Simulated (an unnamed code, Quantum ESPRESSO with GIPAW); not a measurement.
# SrH4N2: NMR parameters from first principles, part 2 of 2

Aim: the magnetic shielding tensor of every site in SrH4N2 and the field gradients at its nuclei.

Quantum ESPRESSO with GIPAW; PBEsol.

So far. Step 3 (GIPAW: job nmr): An axis of order three or more runs through Sr, so two principal values coincide and the skew is ±1. In this run the largest span is that of N (site symmetry 2mm), with principal values 74.4, 156.3 and 210.3 ppm.

### 4. Field gradients

Level of this step: DFT, PBEsol, plane-wave PAW, default files, scalar-relativistic, field gradients (unnamed code).

2H, 14N and 87Sr have a quadrupole moment, which couples to the field gradient and broadens the lines. The gradient is a property of the ground-state density and needs no response; it is taken from a second code that counts the whole PAW charge. C_Q = eQV_zz/h, with Q = 0.00285783 barn for 2H, 0.02044 barn for 14N, 0.305 barn for 87Sr.

This step: DFT, PBEsol, plane-wave PAW, default files (PAW set soft_2), scalar-relativistic, field gradients (unnamed code), on the same atoms.

File input.yaml:

```yaml
crystal:
  lattice:
    - [-2.7255, 2.7255, 5.455]
    - [2.7255, -2.7255, 5.455]
    - [2.7255, 2.7255, -5.455]
  atoms:
    - { symbol: Sr, position: [0.75, 0.25, 0.5] }
    - { symbol: Sr, position: [0.0, 0.0, 0.0] }
    - { symbol: "N", position: [0.7625739183, 0.7625739183, 0.0] }
    - { symbol: "N", position: [0.5125739183, 0.0125739183, 0.5] }
    - { symbol: "N", position: [0.9874260817, 0.4874260817, 0.5] }
    - { symbol: "N", position: [0.2374260817, 0.2374260817, 0.0] }
    - { symbol: H, position: [0.2958966485, 0.4453756167, 0.1494789682] }
    - { symbol: H, position: [0.1953756167, 0.5458966485, 0.6494789682] }
    - { symbol: H, position: [0.2958966485, 0.1464176803, 0.8505210318] }
    - { symbol: H, position: [0.8964176803, 0.5458966485, 0.3505210318] }
    - { symbol: H, position: [0.4541033515, 0.1035823197, 0.6494789682] }
    - { symbol: H, position: [0.5546243833, 0.7041033515, 0.8505210318] }
    - { symbol: H, position: [0.4541033515, 0.8046243833, 0.3505210318] }
    - { symbol: H, position: [0.8535823197, 0.7041033515, 0.1494789682] }
kpoints:
  mp_grid: { grid: [7, 7, 7] }
scf:
  occupations: { method: fixed }
hamiltonian:
  xc: pbesol
  pseudopotentials: { kind: paw, frozen_core: stored }
output:
  forces: false
  stress: false
  efg:
    quadrupole_moments_barn: { Sr: 0.305, "N": 0.02044, H: 0.00285783 }
  write_density: true
  write_potential: true
  elf: true
  volumetric_format: npy
```

Started as:

```
dft run input.yaml --threads 4 --pin off --max-ram 16384MiB --backend cpu --events-out ev --progress --plain --runs-dir out
```

The program printed:

```text
[... set-up, SCF cycles and energies left out ...]
--- PAW observables at the nuclei: V_zz in 10²¹ V/m², potentials from the cell's mean, atoms counted from 1 ---
  atom   1  Sr V_zz =    -4.693058   η = 0.0000   by run symmetry: allowed   C_q = -34.6107 MHz
  atom   2  Sr V_zz =    -4.693058   η = 0.0000   by run symmetry: allowed   C_q = -34.6107 MHz
  atom   3  N  V_zz =    -7.336331   η = 0.8218   by run symmetry: allowed   C_q = -3.6259 MHz
  atom   4  N  V_zz =    -7.336331   η = 0.8218   by run symmetry: allowed   C_q = -3.6259 MHz
  atom   5  N  V_zz =    -7.336331   η = 0.8218   by run symmetry: allowed   C_q = -3.6259 MHz
  atom   6  N  V_zz =    -7.336331   η = 0.8218   by run symmetry: allowed   C_q = -3.6259 MHz
  atom   7  H  V_zz =    +3.596584   η = 0.0869   by run symmetry: allowed   C_q = +0.2485 MHz
  atom   8  H  V_zz =    +3.596584   η = 0.0869   by run symmetry: allowed   C_q = +0.2485 MHz
  atom   9  H  V_zz =    +3.596584   η = 0.0869   by run symmetry: allowed   C_q = +0.2485 MHz
  atom  10  H  V_zz =    +3.596584   η = 0.0869   by run symmetry: allowed   C_q = +0.2485 MHz
  atom  11  H  V_zz =    +3.596584   η = 0.0869   by run symmetry: allowed   C_q = +0.2485 MHz
  atom  12  H  V_zz =    +3.596584   η = 0.0869   by run symmetry: allowed   C_q = +0.2485 MHz
  atom  13  H  V_zz =    +3.596584   η = 0.0869   by run symmetry: allowed   C_q = +0.2485 MHz
  atom  14  H  V_zz =    +3.596584   η = 0.0869   by run symmetry: allowed   C_q = +0.2485 MHz
--- Band table (eV; the first three rows and the last of 40) ---
  k-point 0: bands = ["-29.7793", "-29.7349", "-12.3574", "-12.1942", "-11.9851", "-11.9851", "-11.9390", "-11.8742", "-11.8742", "-11.5822", "-11.3183", "-11.0349", "-3.1070", "-3.1070", "-2.4606", "-2.4606", "0.1244", "0.1376", "0.4661", "1.3178", "2.6182", "2.6182", "2.8012", "2.8012", "5.2180", "7.4746", "8.5458", "8.7256", "8.7256", "9.0667", "9.0667", "9.7531", "9.8738", "10.1131", "10.1131", "10.6887", "10.7236", "11.0717"]
  k-point 1: bands = ["-29.7768", "-29.7369", "-12.4592", "-12.3904", "-12.2510", "-12.1730", "-11.8774", "-11.8452", "-11.5055", "-11.3632", "-11.1785", "-10.9785", "-3.1817", "-3.0131", "-2.6076", "-2.4233", "0.1154", "0.1920", "0.4305", "1.2700", "2.3871", "2.4857", "2.5081", "2.6566", "5.6268", "7.7055", "8.5746", "8.7103", "8.7378", "9.0393", "9.1011", "9.5491", "10.1548", "10.2107", "10.4556", "11.0519", "11.0633", "11.5232"]
  k-point 2: bands = ["-29.7701", "-29.7425", "-12.6431", "-12.6224", "-12.4835", "-12.4083", "-11.8500", "-11.7541", "-11.1371", "-11.0617", "-10.9352", "-10.8455", "-3.3227", "-2.9349", "-2.7780", "-2.3573", "0.0898", "0.3268", "0.3548", "1.1243", "1.9247", "1.9534", "2.2797", "2.3628", "6.5187", "8.0535", "8.1374", "8.6585", "8.8524", "9.2213", "9.2732", "9.7387", "10.6245", "10.6735", "10.9908", "11.5648", "11.7546", "12.0263"]
  k-point 39: bands = ["-29.7581", "-29.7559", "-12.4849", "-12.4192", "-12.0490", "-12.0225", "-11.9742", "-11.8350", "-11.4817", "-11.4751", "-11.2000", "-11.1307", "-3.1326", "-3.1053", "-2.4754", "-2.4297", "-0.0330", "-0.0039", "0.9215", "0.9841", "2.3527", "2.5299", "2.7520", "2.9507", "6.7068", "6.7761", "7.1295", "7.2592", "8.4623", "8.4999", "9.8056", "10.5938", "10.8599", "10.8874", "11.2381", "11.2607", "11.4005", "11.7981"]

[the lines on potentials at the nuclei are left out]
```

Run time: 4.5 s. Hardware: 4 threads of Arm Neoverse V1, shared host; peak memory 0.56 GiB; 17 s of CPU time.

Among nuclei of half-integer spin the second-order effect is largest for 87Sr on Sr (spin 9/2, C_Q -34.61 MHz): at 9.4 T it moves the centre of gravity of the MAS line by -5495 ppm from δ_iso, and by a quarter of that at twice the field, by δ_Q = −(3/40)(C_Q/ν0)²(1 + η²/3)[I(I+1) − 3/4]/[I²(2I−1)²] × 10⁶ ppm with ν0 = 17.4 MHz. A line so broad is out of reach of MAS and is recorded static.

### 5. Sites, surroundings and shifts

Spectra are read against a reference compound, and shifts rise as shieldings fall. A slope other than one corrects for the functional's tendency to overstate or understate differences of shielding. For ¹H and ⁷Li, with little paramagnetic shielding, slope and scatter come mostly from geometry, vibration and the shape term.

To turn shieldings into shifts, lines fitted to measured solids are used. 1H: δ = (29.71 − σ) / 1.204, zero at TMS, fitted to 11 measured values, from Ca(BH4)2, Ca(OH)2, CsH2PO4, LiBH4, LiH, MgH2, NaH, NaOH and NH4H2PO4, with a scatter of 0.61 ppm r.m.s., with σ taken with the shape term of a sphere (6.4 ppm here). Kinds of site that fitted badly were split off after the misses were seen, so the scatter is that of the points kept.

Covalently bonded atoms count as neighbours within 1.18 times the sum of their radii. Otherwise a cation's neighbours lie within 1.2 times its shortest bond (1.3 for large cations, each anion's radius taken off where they differ), and an anion's are the cations that count it.

```
site  atom no.  atoms in cell  surroundings     bonds (Å)  δ_iso (ppm)  C_Q (MHz)   η_Q
  Sr         1              2          SrN6  2.59 to 2.73            -      -34.6  0.00
   N         3              4   bound to H2         1.035            -      -3.63  0.82
   H         7              8    bound to N         1.035        -0.82      0.249  0.09
```

Simulated spectrum, 1H MAS at 100 kHz, 18.8 T (800.5 MHz), lines broadened by 0.5 ppm; rigid lattice, with dipolar and J couplings left out: a single narrow line at -0.82 ppm.

### 6. Summary of results

```yaml
1h_shift: -0.82 ppm
2h_size_of_c_q: 0.249 MHz
15n_shielding_without_shape_term: 147.0 ppm
14n_size_of_c_q: 3.63 MHz
87sr_shielding_without_shape_term: 2561 ppm
87sr_size_of_c_q: 34.61 MHz
```

1H has one site (bound to N), with isotropic shift -0.82 ppm. No sound run at another cutoff or mesh is at hand, so convergence rests on the f-sum rule and on experience with these files. The scalar-relativistic files are used with non-relativistic response operators, which weighs most on the heavy atoms' own shieldings. Hydrogen's values are less sure: spans of ¹H carry errors of some ppm on PAW files, the bulk susceptibility matters on its narrow scale, and it is treated as a fixed classical nucleus at 0 K. This build of gipaw.x prints that it is not audited and that its numbers are no references by themselves. It also reports spline_ps as false although the input sets it; why was not traced. The field gradients use PAW files made for PBE. Without spin-orbit coupling, gradients at and beside the heavy atoms are unsure.

[Banner, clock, file and message-heading lines were taken out of the pw.x and gipaw.x logs.]

[Logs are printed without paths, hosts, clocks, repeated set-up lines and the standing remarks that a program may print on its own settings, such as how far it seeks lower states.]

[Hosts, paths, dates, database ids (printed as entryN), source tags and the programs' standing remarks are cut or masked in the printed files.]

[Where no reference line passes its bar on scatter, no shift is given, so a measured shift of this compound may stand uncompared.]

[This study's Quantum ESPRESSO runs used a patched development version (8.0dev).]
